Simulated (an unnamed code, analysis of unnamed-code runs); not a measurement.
## Ni_Mg in MgH2 (P4_2/mnm), charge +1

Wanted: the geometry of Ni_Mg at charge +1 in MgH2 (P4_2/mnm), and the states that it brings. We take a cell of 72 host atoms with 1 Mg taken out and 1 Ni put in.

Method: plane-wave PAW DFT, PBEsol+U (4 eV); relaxation and single points of a defect supercell at fixed charge in a uniform background, in the unnamed code.

### Step 1. Starting point

The cell holds 72 atoms: 23 Mg, 48 H and 1 Ni. Its edges and angles: a = 8.954 Å, b = 8.954 Å, c = 9.023 Å, α = 90.0°, β = 90.0°, γ = 90.0°. It derives from MgH2 (space group P4_2/mnm). Nearest the centre at fractional (0.500, 0.500, 0.667): Ni68 at 0.00 Å, H71 at 1.93 Å, H15 at 1.93 Å, H28 at 1.95 Å, H48 at 1.95 Å, H34 at 1.95 Å, H54 at 1.95 Å, Mg62 at 3.01 Å. The cell carries charge +1.

Known beforehand: the electronic dielectric constant, (4.16, 4.16, 4.21), and the static one, (11.89, 11.89, 8.50), computed on the host (DFPT, PBEsol).

The cell's shortest repeat is 9.0 Å.

The run is spin-polarised, with the moment locked to 3 μB.

### Step 2. Geometry, PBEsol+U (4 eV)

Each atom starts 0.05 Å or so off its site in a random direction: a symmetric start keeps its symmetry, and would miss off-centre moves and Jahn–Teller distortions. Forces are taken at the zone centre alone. The cell holds 1 electron fewer than the neutral one, with a uniform background that keeps it neutral on the whole. The moment is locked at 3 μB to get this spin state; other moments, where tried, are runs of their own.

File qp1_M3.relax_smeared/input.yaml:

```yaml
crystal:
  lattice:
    - [8.95437022, 0.0, 0.0]
    - [0.0, 8.95437022, 0.0]
    - [0.0, 0.0, 9.02322211]
  atoms:
    - { symbol: Mg, position: [0.25, 0.25, 0.16666667] }
    - { symbol: Mg, position: [0.0, 0.0, 0.0] }
    - { symbol: H, position: [0.34777188, 0.34777188, 0.0] }
    - { symbol: H, position: [0.40222812, 0.09777188, 0.16666667] }
    - { symbol: H, position: [0.15222812, 0.15222812, 0.0] }
    - { symbol: H, position: [0.09777188, 0.40222812, 0.16666667] }
    - { symbol: Mg, position: [0.25, 0.25, 0.5] }
    - { symbol: Mg, position: [0.0, 0.0, 0.33333333] }
    - { symbol: H, position: [0.34777188, 0.34777188, 0.33333333] }
    - { symbol: H, position: [0.40222812, 0.09777188, 0.5] }
    - { symbol: H, position: [0.15222812, 0.15222812, 0.33333333] }
    - { symbol: H, position: [0.09777188, 0.40222812, 0.5] }
    - { symbol: Mg, position: [0.25, 0.25, 0.83333333] }
    - { symbol: Mg, position: [0.0, 0.0, 0.66666667] }
    - { symbol: H, position: [0.34777188, 0.34777188, 0.66666667] }
    - { symbol: H, position: [0.40222812, 0.09777188, 0.83333333] }
    - { symbol: H, position: [0.15222812, 0.15222812, 0.66666667] }
    - { symbol: H, position: [0.09777188, 0.40222812, 0.83333333] }
    - { symbol: Mg, position: [0.25, 0.75, 0.16666667] }
    - { symbol: Mg, position: [0.0, 0.5, 0.0] }
    - { symbol: H, position: [0.34777188, 0.84777188, 0.0] }
    - { symbol: H, position: [0.40222812, 0.59777188, 0.16666667] }
    - { symbol: H, position: [0.15222812, 0.65222812, 0.0] }
    - { symbol: H, position: [0.09777188, 0.90222812, 0.16666667] }
    - { symbol: Mg, position: [0.25, 0.75, 0.5] }
    - { symbol: Mg, position: [0.0, 0.5, 0.33333333] }
    - { symbol: H, position: [0.34777188, 0.84777188, 0.33333333] }
    - { symbol: H, position: [0.40222812, 0.59777188, 0.5] }
    - { symbol: H, position: [0.15222812, 0.65222812, 0.33333333] }
    - { symbol: H, position: [0.09777188, 0.90222812, 0.5] }
    - { symbol: Mg, position: [0.25, 0.75, 0.83333333] }
    - { symbol: Mg, position: [0.0, 0.5, 0.66666667] }
    - { symbol: H, position: [0.34777188, 0.84777188, 0.66666667] }
    - { symbol: H, position: [0.40222812, 0.59777188, 0.83333333] }
    - { symbol: H, position: [0.15222812, 0.65222812, 0.66666667] }
    - { symbol: H, position: [0.09777188, 0.90222812, 0.83333333] }
    - { symbol: Mg, position: [0.75, 0.25, 0.16666667] }
    - { symbol: Mg, position: [0.5, 0.0, 0.0] }
    - { symbol: H, position: [0.84777188, 0.34777188, 0.0] }
    - { symbol: H, position: [0.90222812, 0.09777188, 0.16666667] }
    - { symbol: H, position: [0.65222812, 0.15222812, 0.0] }
    - { symbol: H, position: [0.59777188, 0.40222812, 0.16666667] }
    - { symbol: Mg, position: [0.75, 0.25, 0.5] }
    - { symbol: Mg, position: [0.5, 0.0, 0.33333333] }
    - { symbol: H, position: [0.84777188, 0.34777188, 0.33333333] }
    - { symbol: H, position: [0.90222812, 0.09777188, 0.5] }
    - { symbol: H, position: [0.65222812, 0.15222812, 0.33333333] }
    - { symbol: H, position: [0.59777188, 0.40222812, 0.5] }
    - { symbol: Mg, position: [0.75, 0.25, 0.83333333] }
    - { symbol: Mg, position: [0.5, 0.0, 0.66666667] }
    - { symbol: H, position: [0.84777188, 0.34777188, 0.66666667] }
    - { symbol: H, position: [0.90222812, 0.09777188, 0.83333333] }
    - { symbol: H, position: [0.65222812, 0.15222812, 0.66666667] }
    - { symbol: H, position: [0.59777188, 0.40222812, 0.83333333] }
    - { symbol: Mg, position: [0.75, 0.75, 0.16666667] }
    - { symbol: Mg, position: [0.5, 0.5, 0.0] }
    - { symbol: H, position: [0.84777188, 0.84777188, 0.0] }
    - { symbol: H, position: [0.90222812, 0.59777188, 0.16666667] }
    - { symbol: H, position: [0.65222812, 0.65222812, 0.0] }
    - { symbol: H, position: [0.59777188, 0.90222812, 0.16666667] }
    - { symbol: Mg, position: [0.75, 0.75, 0.5] }
    - { symbol: Mg, position: [0.5, 0.5, 0.33333333] }
    - { symbol: H, position: [0.84777188, 0.84777188, 0.33333333] }
    - { symbol: H, position: [0.90222812, 0.59777188, 0.5] }
    - { symbol: H, position: [0.65222812, 0.65222812, 0.33333333] }
    - { symbol: H, position: [0.59777188, 0.90222812, 0.5] }
    - { symbol: Mg, position: [0.75, 0.75, 0.83333333] }
    - { symbol: Ni, position: [0.5, 0.5, 0.66666667], spin: 3.0 }
    - { symbol: H, position: [0.84777188, 0.84777188, 0.66666667] }
    - { symbol: H, position: [0.90222812, 0.59777188, 0.83333333] }
    - { symbol: H, position: [0.65222812, 0.65222812, 0.66666667] }
    - { symbol: H, position: [0.59777188, 0.90222812, 0.83333333] }
  host:
    repeats: [2, 2, 3]
    atoms:
      - { symbol: Mg, position: [0.5, 0.5, 0.5] }
      - { symbol: Mg, position: [0.0, 0.0, 0.0] }
      - { symbol: H, position: [0.69554375, 0.69554375, 0.0] }
      - { symbol: H, position: [0.80445625, 0.19554375, 0.5] }
      - { symbol: H, position: [0.30445625, 0.30445625, 0.0] }
      - { symbol: H, position: [0.19554375, 0.80445625, 0.5] }
total_charge: 1
basis:
  ecutwfc: 420
  xc_grid: 2
hamiltonian:
  xc: pbesol
  hubbard: { sites: [{ species: Ni, l: d, u_eff: 4.0 }] }
kpoints:
  mp_grid: { grid: [1, 1, 1] }
magnetization:
  spin_polarized: true
  initial_magnetization: 3
  spin_locking: { lock_magnetization: hard }
scf:
  occupations: { method: fermi_dirac, width: 0.01 }
  max_iter: 80
output:
  forces: true
  charged_corrections:
    epsilon: [4.16, 4.16, 4.21]
    static_epsilon: [11.89, 11.89, 8.5]
    defect_position: [0.5, 0.5, 0.666667]
relax:
  f_tol: 0.01
  max_steps: 80
  random_displacement: { amplitude: 0.05, seed: 9597 }
checkpoint:
  write: "../qp1_M3.relax_smeared.run"
  compress: false
  write_wavefunctions: true
  write_every: 100000
```

On the command line:

```
$ dft run input.yaml --threads 4 --pin off --max-ram 7536MiB --backend cpu --events-out ev --progress --plain --runs-dir out
```

Numbers of over 12 decimals in the logs are rounded to 6 here.

The program printed:

```text
[... repeated set-up lines and file paths are left out, and long positions are rounded to six places ...]
Warning: where an SCF of this run starts from atoms to list the orders of its open shells, Ni (site 67, from 0) starts with 2.00 μB on its 3d shell, in the place of the 3.00 μB that the deck gives it: its open shells can hold no more by Hund's first rule. [...]
Mg: projections on atomic orbitals take those of the free atom [He] 2s2 2p6 3s2, of charge +0.00 (hamiltonian.pseudopotentials.projection_atoms); the dataset's partial waves leave at most 2.0e-8 of an orbital's norm unspanned inside its sphere
H: projections on atomic orbitals take those of the free atom 1s1, of charge +0.00 (hamiltonian.pseudopotentials.projection_atoms); the dataset's partial waves leave at most 1.2e-11 of an orbital's norm unspanned inside its sphere
Ni: projections on atomic orbitals take those of the free atom [Ne] 3s2 3p6 3d8 4s2, of charge +0.00 (hamiltonian.pseudopotentials.projection_atoms); the dataset's partial waves leave at most 1.6e-6 of an orbital's norm unspanned inside its sphere
Engine: dft, aarch64-unknown-linux-gnu
Pseudopotentials: kind: paw
Pseudopotential: Mg, paw, valence charge 10, recommended cutoff 420 eV (normal), Mg.paw
Pseudopotential: H, paw, valence charge 1, recommended cutoff 420 eV (normal), H.paw
Pseudopotential: Ni, paw, valence charge 18, recommended cutoff 420 eV (normal), Ni.paw
Functional definition: PBEsol
  exchange = pbesol_x
  correlation = pbesol_c
Crystal: 72 atoms, lattice volume = 723.489 Å³
Basis set: ecut = 420 eV, 14111 PW (Γ), exchange–correlation on 120×120×128 points (8 copies of the dense FFT grid, shifted against one another)
Bands: 221, of which v1, the nominal top of the filled ones, is band 148 counted from 1 (147 counted from 0)
Symmetry: 1 space group operations
k-points: 1
Non-local potential: Mg, projectors of the file, l = 0: 3, l = 1: 2, l = 2: 1
Non-local potential: H, projectors of the file, l = 0: 2, l = 1: 1
Non-local potential: Ni, projectors of the file, l = 0: 3, l = 1: 2, l = 2: 3, l = 3: 1
PAW form: soft (Blöchl's): semilocal exchange-correlation on the pseudo side does not see the compensation charge
PAW frozen core: Mg, regenerated for the run's functional, and the local potential with it (the file was generated under x = pbe(κ = 0.804, μ = 0.219515), c = pbe(β = 0.066725))
PAW frozen core: Ni, regenerated for the run's functional, and the local potential with it (the file was generated under x = pbe(κ = 0.804, μ = 0.219515), c = pbe(β = 0.066725))
PAW one-centre angular grid: Mg, 110 points (default); XC on 64 Gauss nodes
PAW one-centre angular grid: H, 110 points (default); XC on 64 Gauss nodes
PAW one-centre angular grid: Ni, 590 points (default); XC on 64 Gauss nodes
Initial density: superposition of atomic densities (chi_scale 0.1, normalization cell, long waves kept (reshape's long-wave potential 0.40 eV rms))
Starting moments: Σ|m| = 3 μB on 1 of 72 sites
Initial wavefunctions: pseudopotential atomic-orbital guess
Functional: x = pbesol(κ = 0.804, μ = 0.123457), c = pbesol(β = 0.046)
SCF iter   1: F=—  HF=-50563.586764 eV  |F-HF|=—  |Δ(HF+E_count)|=         —  Δρ=9.58e-2 (↑4.86e-2 ↓9.58e-2)  dr2=1.51e2  dr2_m=5.64e0  M=3.000 μB ∫|m|=4.650 μB  β_m=0.30  ethr=3.10e-3  ⟨swp⟩=6.0  Hψ=1759  notcnv=0  defer=32
preconditioner: auto → Resta (q_TF=auto, 2.349 Å⁻¹)  ε∞=2.9  [insulator: Δε(μ)=0.034 eV  Ē_g=10.221 eV  σ=0.010 eV  W_gap=0.70  n_scr=170 (ndim 8)  ℏωp=14.0 eV  f_vac=0.000  D(μ)=25.76/eV (n_scr^D=202)  ε∞_Penn≈2.9]
spin=Collinear: Resta preconditioning applied to the charge; magnetization (m = ρ↑ − ρ↓) channel mixes plain (no charge-response kernel on spin).
SCF iter   2: F=—  HF=-50558.679231 eV  |F-HF|=—  |Δ(HF+E_count)|=    4.91e0  Δρ=1.01e-1 (↑3.32e-2 ↓1.01e-1)  dr2=8.97e1  dr2_m=1.09e1  M=3.000 μB ∫|m|=3.002 μB  β_m=0.25  ethr=3.10e-3  ⟨swp⟩=4.0  Hψ=1169  notcnv=0  defer=132
SCF iter   3: F=—  HF=-50546.710034 eV  |F-HF|=—  |Δ(HF+E_count)|=    1.20e1  Δρ=3.08e-2 (↑2.49e-2 ↓3.08e-2)  dr2=1.79e1  dr2_m=7.58e-1  M=3.000 μB ∫|m|=3.032 μB  β_m=0.15  ethr=3.10e-3  ⟨swp⟩=3.5  Hψ=896  notcnv=0  defer=137
SCF iter   4: F=—  HF=-50545.692178 eV  |F-HF|=—  |Δ(HF+E_count)|=    1.02e0  Δρ=2.85e-2 (↑2.03e-2 ↓2.85e-2)  dr2=1.58e1  dr2_m=6.11e-1  M=3.000 μB ∫|m|=3.071 μB  β_m=0.30  ethr=3.10e-3  ⟨swp⟩=2.0  Hψ=518  notcnv=0  defer=137
SCF iter   5: F=—  HF=-50543.126248 eV  |F-HF|=—  |Δ(HF+E_count)|=    2.57e0  Δρ=1.01e-2 (↑9.61e-3 ↓1.01e-2)  dr2=3.12e0  dr2_m=4.89e-2  M=3.000 μB ∫|m|=3.090 μB  β_m=0.41  ethr=3.10e-3  ⟨swp⟩=2.5  Hψ=518  notcnv=0  defer=137
SCF iter   6: F=—  HF=-50542.242774 eV  |F-HF|=—  |Δ(HF+E_count)|=   8.83e-1  Δρ=6.76e-3 (↑3.93e-3 ↓6.76e-3)  dr2=3.96e-1  dr2_m=8.26e-2  M=3.000 μB ∫|m|=3.132 μB  β_m=0.70  ethr=1.06e-3  ⟨swp⟩=2.5  Hψ=693  notcnv=0  defer=138
SCF iter   7: F=—  HF=-50542.517251 eV  |F-HF|=—  |Δ(HF+E_count)|=   2.74e-1  Δρ=3.71e-3 (↑1.18e-3 ↓3.71e-3)  dr2=1.83e-1  dr2_m=1.76e-2  M=3.000 μB ∫|m|=3.110 μB  β_m=0.74  ethr=1.34e-4  ⟨swp⟩=2.5  Hψ=611  notcnv=0  defer=138
SCF iter   8: F=—  HF=-50545.646489 eV  |F-HF|=—  |Δ(HF+E_count)|=         —  Δρ=2.11e-2 (↑7.81e-4 ↓2.11e-2)  dr2=5.54e-1  dr2_m=7.52e-1  M=3.000 μB ∫|m|=3.091 μB  β_m=1.00  ethr=6.19e-5  ⟨swp⟩=3.0  Hψ=612  notcnv=0  defer=138
Mixer restart at iter 8: flushing history
SCF iter   9: F=—  HF=-50542.567578 eV  |F-HF|=—  |Δ(HF+E_count)|=    3.08e0  Δρ=2.00e-3 (↑8.86e-4 ↓2.00e-3)  dr2=3.50e-2  dr2_m=4.01e-3  M=3.000 μB ∫|m|=3.091 μB  β_m=0.74  ethr=1.69e-5  ⟨swp⟩=4.5  Hψ=996  notcnv=0  defer=138
SCF iter  10: F=—  HF=-50542.593569 eV  |F-HF|=—  |Δ(HF+E_count)|=   2.60e-2  Δρ=4.56e-3 (↑1.47e-3 ↓4.56e-3)  dr2=1.98e-1  dr2_m=1.70e-2  M=3.000 μB ∫|m|=3.099 μB  β_m=0.35  ethr=1.19e-5  ⟨swp⟩=4.0  Hψ=755  notcnv=0  defer=138  recentre
SCF iter  11: F=—  HF=-50542.568220 eV  |F-HF|=—  |Δ(HF+E_count)|=   2.53e-2  Δρ=1.42e-3 (↑5.58e-4 ↓1.42e-3)  dr2=1.62e-2  dr2_m=2.15e-3  M=3.000 μB ∫|m|=3.093 μB  β_m=0.23  ethr=1.19e-5  ⟨swp⟩=3.5  Hψ=765  notcnv=0  defer=138
Mixer restart at iter 11: flushing history
SCF iter  12: F=—  HF=-50544.976332 eV  |F-HF|=—  |Δ(HF+E_count)|=         —  Δρ=2.13e-2 (↑9.10e-4 ↓2.13e-2)  dr2=1.60e0  dr2_m=7.70e-1  M=3.000 μB ∫|m|=3.145 μB  β_m=1.00  ethr=5.48e-6  ⟨swp⟩=3.5  Hψ=744  notcnv=0  defer=138
Mixer restart at iter 12: flushing history
SCF iter  13: F=—  HF=-50543.045165 eV  |F-HF|=—  |Δ(HF+E_count)|=    1.93e0  Δρ=5.69e-3 (↑2.46e-3 ↓5.69e-3)  dr2=9.99e-1  dr2_m=4.16e-2  M=3.000 μB ∫|m|=3.080 μB  β_m=0.54  ethr=1.69e-5  ⟨swp⟩=7.5  Hψ=1009  notcnv=0  defer=138
[...]
relax step  14: F+E_penalty+E_count = -50544.13218567 eV  Δ(F+E_penalty+E_count) = +2.888e-2 eV  max|allowed force component| = 1.704e-1 eV/Å  Δτ_max = 0.2000 Å  (7 SCF iters, dr2 threshold 3.67e-6 eV, rejected (line search))
relax step  15: F+E_penalty+E_count = -50544.19302606 eV  Δ(F+E_penalty+E_count) = -3.196e-2 eV  max|allowed force component| = 5.864e-2 eV/Å  Δτ_max = 0.0585 Å  (8 SCF iters, accepted)
relax step  16: F+E_penalty+E_count = -50544.19414847 eV  Δ(F+E_penalty+E_count) = -1.122e-3 eV  max|allowed force component| = 4.028e-2 eV/Å  Δτ_max = 0.0441 Å  (6 SCF iters, dr2 threshold 3.55e-7 eV, accepted)
relax step  17: F+E_penalty+E_count = -50544.19620517 eV  Δ(F+E_penalty+E_count) = -2.057e-3 eV  max|allowed force component| = 1.243e-2 eV/Å  Δτ_max = 0.0296 Å  (6 SCF iters, dr2 threshold 1.67e-7 eV, accepted)
SCF iter   1: F=—  HF=-50544.196159 eV  |F-HF|=—  |Δ(HF+E_count)|=         —  Δρ=1.59e-4 (↑1.59e-4 ↓1.58e-4)  dr2=1.74e-4  dr2_m=1.02e-4  M=3.000 μB ∫|m|=3.243 μB  β_m=0.30  ethr=7.11e-7  ⟨swp⟩=5.0  Hψ=847  notcnv=0  defer=136
SCF iter   2: F=—  HF=-50544.196289 eV  |F-HF|=—  |Δ(HF+E_count)|=   1.30e-4  Δρ=1.12e-4 (↑1.11e-4 ↓1.12e-4)  dr2=8.66e-5  dr2_m=5.10e-5  M=3.000 μB ∫|m|=3.243 μB  β_m=0.65  ethr=5.90e-8  ⟨swp⟩=2.0  Hψ=512  notcnv=0  defer=136
SCF iter   3: F=—  HF=-50544.196315 eV  |F-HF|=—  |Δ(HF+E_count)|=   2.59e-5  Δρ=2.64e-5 (↑1.49e-5 ↓2.64e-5)  dr2=8.86e-6  dr2_m=3.55e-7  M=3.000 μB ∫|m|=3.243 μB  β_m=0.56  ethr=2.93e-8  ⟨swp⟩=2.0  Hψ=601  notcnv=0  defer=136
SCF iter   4: F=—  HF=-50544.196314 eV  |F-HF|=—  |Δ(HF+E_count)|=   7.76e-7  Δρ=1.40e-5 (↑9.04e-6 ↓1.40e-5)  dr2=2.80e-6  dr2_m=1.07e-7  M=3.000 μB ∫|m|=3.243 μB  β_m=0.52  ethr=3.00e-9  ⟨swp⟩=2.0  Hψ=596  notcnv=0  defer=136
SCF iter   5: F=—  HF=-50544.196314 eV  |F-HF|=—  |Δ(HF+E_count)|=   2.47e-7  Δρ=4.58e-6 (↑3.52e-6 ↓4.58e-6)  dr2=3.48e-7  dr2_m=1.49e-8  M=3.000 μB ∫|m|=3.243 μB  β_m=0.76  ethr=9.48e-10  ⟨swp⟩=2.0  Hψ=465  notcnv=0  defer=136
SCF iter   6: F=-50544.196314 eV  HF=-50544.196314 eV  |F-HF|=4.05e-9  |Δ(HF+E_count)|=   4.01e-9  Δρ=8.66e-7 (↑6.30e-7 ↓8.66e-7)  dr2=1.28e-8  dr2_m=6.62e-10  M=3.000 μB ∫|m|=3.243 μB  ethr=3.39e-11  ⟨swp⟩=4.0  Hψ=1042  notcnv=0
SCF 18 converged in 6 iterations: F = -50544.196314 eV  dr2 = 1.28e-8
relax step  18: F+E_penalty+E_count = -50544.19631350 eV  Δ(F+E_penalty+E_count) = -1.083e-4 eV  max|allowed force component| = 2.177e-3 eV/Å  Δτ_max = 0.0080 Å  (6 SCF iters, accepted)
NSCF: frozen V_eff on 1 k-points
the band table was solved once a step of the walk had ended and its energy, with any forces and stress, was formed, with the checks that follow a solve (1572 applications of the Hamiltonian). They found nothing against the state; [...]
SCF converged after 6 iterations
Stability checked in part: among states of this total moment the steps that led to this state did not find it unstable. No probe was made; neither looks for a lower state of another moment (fixed_total_moment; see scf.lower_state_search)
Magnetization: 3.0000 μB (149.0000 up, 146.0000 down)
Absolute magnetization: 3.2421 μB (∫|ρ↑−ρ↓|, with the PAW one-centre terms)
Spin contamination: 0.0133 ħ² per cell (⟨S²⟩ above its minimum at these occupations)
Per-site moments (μB) at R_I (Å): [(-4.972773230116255e-5, 0.795189), (7.42228505442063e-5, 0.794678), (-0.00288646, 0.783597), [... 69 left out ...]
Free energy (F): -50544.196314 eV
Harris-Foulkes:  -50544.196314 eV  (|F-HF|=4.05e-9)
Internal energy: -50544.196314 eV  (E = F + TS)
E sigma→0 (E₀):  -50544.196314 eV
Fermi energy:    4.137292 (↑ 4.977901, ↓ 3.239082) eV
--- Per-component energies (eV) ---
  E_band       = -9126.732629
  E_kinetic    = 2678.581845
  E_local      = -45464.770101  (includes V_loc(G=0)·N_el)
  E_nonlocal   = 2905.419338
  E_hartree    = 16721.993979
  E_xc         = -1166.709768
  E_vxc        = -1515.811887  (∫ρ·V_xc dr)
  E_hubbard    = 1.247839  (on-site DFT+U / exact-exchange correction)
  E_vhub       = -14.858879  (the Hubbard potential's part of the band-sum identity)
  E_paw        = -8081.232518  (= ΣΔE_a)
  E_vpaw       = -1159.214805  (= ΣTr[D̂ρ^β])
  E_aug_tail   = -0.058851  (compensation charges beyond the density's cutoff)
  E_ewald      = -18140.219198
  E_core_change = 1.551121  (= ΣΔE_core)
  E_smearing   = -0.000000  (= −TS)
  E_closure    = -0.000000  (closes the sum)
  E_deformation_potential = 10.218183  (in the stress; not in F)
  Σ components = -50544.196314   (vs F -50544.196314, Δ=0.00e0)
--- Forces (eV/Å), atoms counted from 1 ---
  atom   1  Mg     0.00021551     0.00019138     0.00016403
  atom   2  Mg     0.00031903     0.00034745     0.00041046
  [... 12 atoms left out ...]
  atom  15  H      0.00087028    -0.00003556    -0.00008887
  [... 12 atoms left out ...]
  atom  28  H     -0.00058360     0.00066303     0.00020641
  [... 5 atoms left out ...]
  atom  34  H     -0.00030552     0.00006835    -0.00011988
  [... 13 atoms left out ...]
  atom  48  H     -0.00023226     0.00067085     0.00056542
  [... 2 atoms left out ...]
  atom  51  H      0.00014623     0.00000921     0.00022239
  [... 2 atoms left out ...]
  atom  54  H     -0.00047989     0.00051914    -0.00116628
  [... 1 atom left out ...]
  atom  56  Mg    -0.00049397     0.00006489    -0.00141248
  [... 5 atoms left out ...]
  atom  62  Mg    -0.00031120     0.00011948     0.00123946
  [... 5 atoms left out ...]
  atom  68  Ni     0.00217730    -0.00204070     0.00008776
  [... 2 atoms left out ...]
  atom  71  H      0.00046116    -0.00024344    -0.00014573
  [... 1 atom left out ...]
  max |Σ_I F_I| component: 3.57e-5 eV/Å
--- Charged-cell corrections in eV (Makov–Payne, q = +1.000 e, ε = [11.890, 11.890, 8.500]) ---
  F (periodic)     = -50544.196314  (uncorrected; the corrections below are reported, never added to it)
  E_corr1          = +0.211756  (monopole, q²α_M/2ε̄L, of the cell on which ε is isotropic)
  F Makov-Payne    = -50543.984558  (F + E_corr1; no measured alignment; for a localised charge, not one spread in a band: unchecked)
  no potential alignment in this run, which stands beside a crystal: run the host's input off dft write-host-input, and read the two finished runs by dft place-levels (neither reads a slab, a wire or a sheet, whose cell leaves a vacuum)
--- Band table (eV) ---
  k-point 0 ↑: bands = ["-100.1576", "-71.5491", "-71.5488", "-71.4748", [... 213 left out ...] "13.7479", "13.7533", "13.8232", "13.8811"]
  k-point 0 ↓: bands = ["-98.6215", "-71.5346", "-71.5343", "-71.4676", [... 213 left out ...] "13.8571", "13.8739", "13.9086", "13.9402"]
Occupation matrices written to <dir>
--- The result so far, ahead of a search for a lower minimum behind the relaxation; the run's own can be another ---
--- Relaxed structure (18 steps of the walk, 17 accepted, 0 SCFs on fresh bases) ---
  F+E_penalty+E_count = -50544.19631350 eV   max|allowed force component| = 2.177e-3 eV/Å
  atoms:
    - { symbol: Mg, position: [0.250173, 0.249788, 0.166723] }
    - { symbol: Mg, position: [-0.000311, -0.000574, -0.001019] }
    [... 12 atoms left out ...]
    - { symbol: H, position: [0.364171, 0.363860, 0.666745] }
    [... 12 atoms left out ...]
    - { symbol: H, position: [0.403704, 0.595410, 0.538028] }
    [... 5 atoms left out ...]
    - { symbol: H, position: [0.403710, 0.595445, 0.795443] }
    [... 13 atoms left out ...]
    - { symbol: H, position: [0.595760, 0.403305, 0.538047] }
    [... 2 atoms left out ...]
    - { symbol: H, position: [0.855835, 0.340192, 0.666709] }
    [... 2 atoms left out ...]
    - { symbol: H, position: [0.595776, 0.403341, 0.795469] }
    [... 1 atom left out ...]
    - { symbol: Mg, position: [0.499746, 0.499400, -0.045418] }
    [... 5 atoms left out ...]
    - { symbol: Mg, position: [0.499765, 0.499366, 0.378917] }
    [... 5 atoms left out ...]
    - { symbol: Ni, position: [0.499715, 0.499397, 0.666747] }
    [... 2 atoms left out ...]
    - { symbol: H, position: [0.635271, 0.634926, 0.666730] }
    [... 73 atoms left out ...]
```

The job ended after 3.8 min (4 threads of Arm Neoverse V2, shared host; peak memory 1.2 GiB; 14 min of CPU time).

(Continued in part 2 of 2.)

[Logs are printed without paths, hosts, clocks, repeated set-up lines and the standing remarks that a program may print on its own settings, such as how far it seeks lower states.]

[Hosts, paths, dates, database ids (printed as entryN), source tags and the programs' standing remarks are cut or masked in the printed files.]

[A defect's name tells the site on which it was built; relaxed atoms can leave that site.]

[For some hosts the program warned that the k-mesh of the response run may be too coarse for force constants and the static dielectric constant; such warnings are not shown here.]
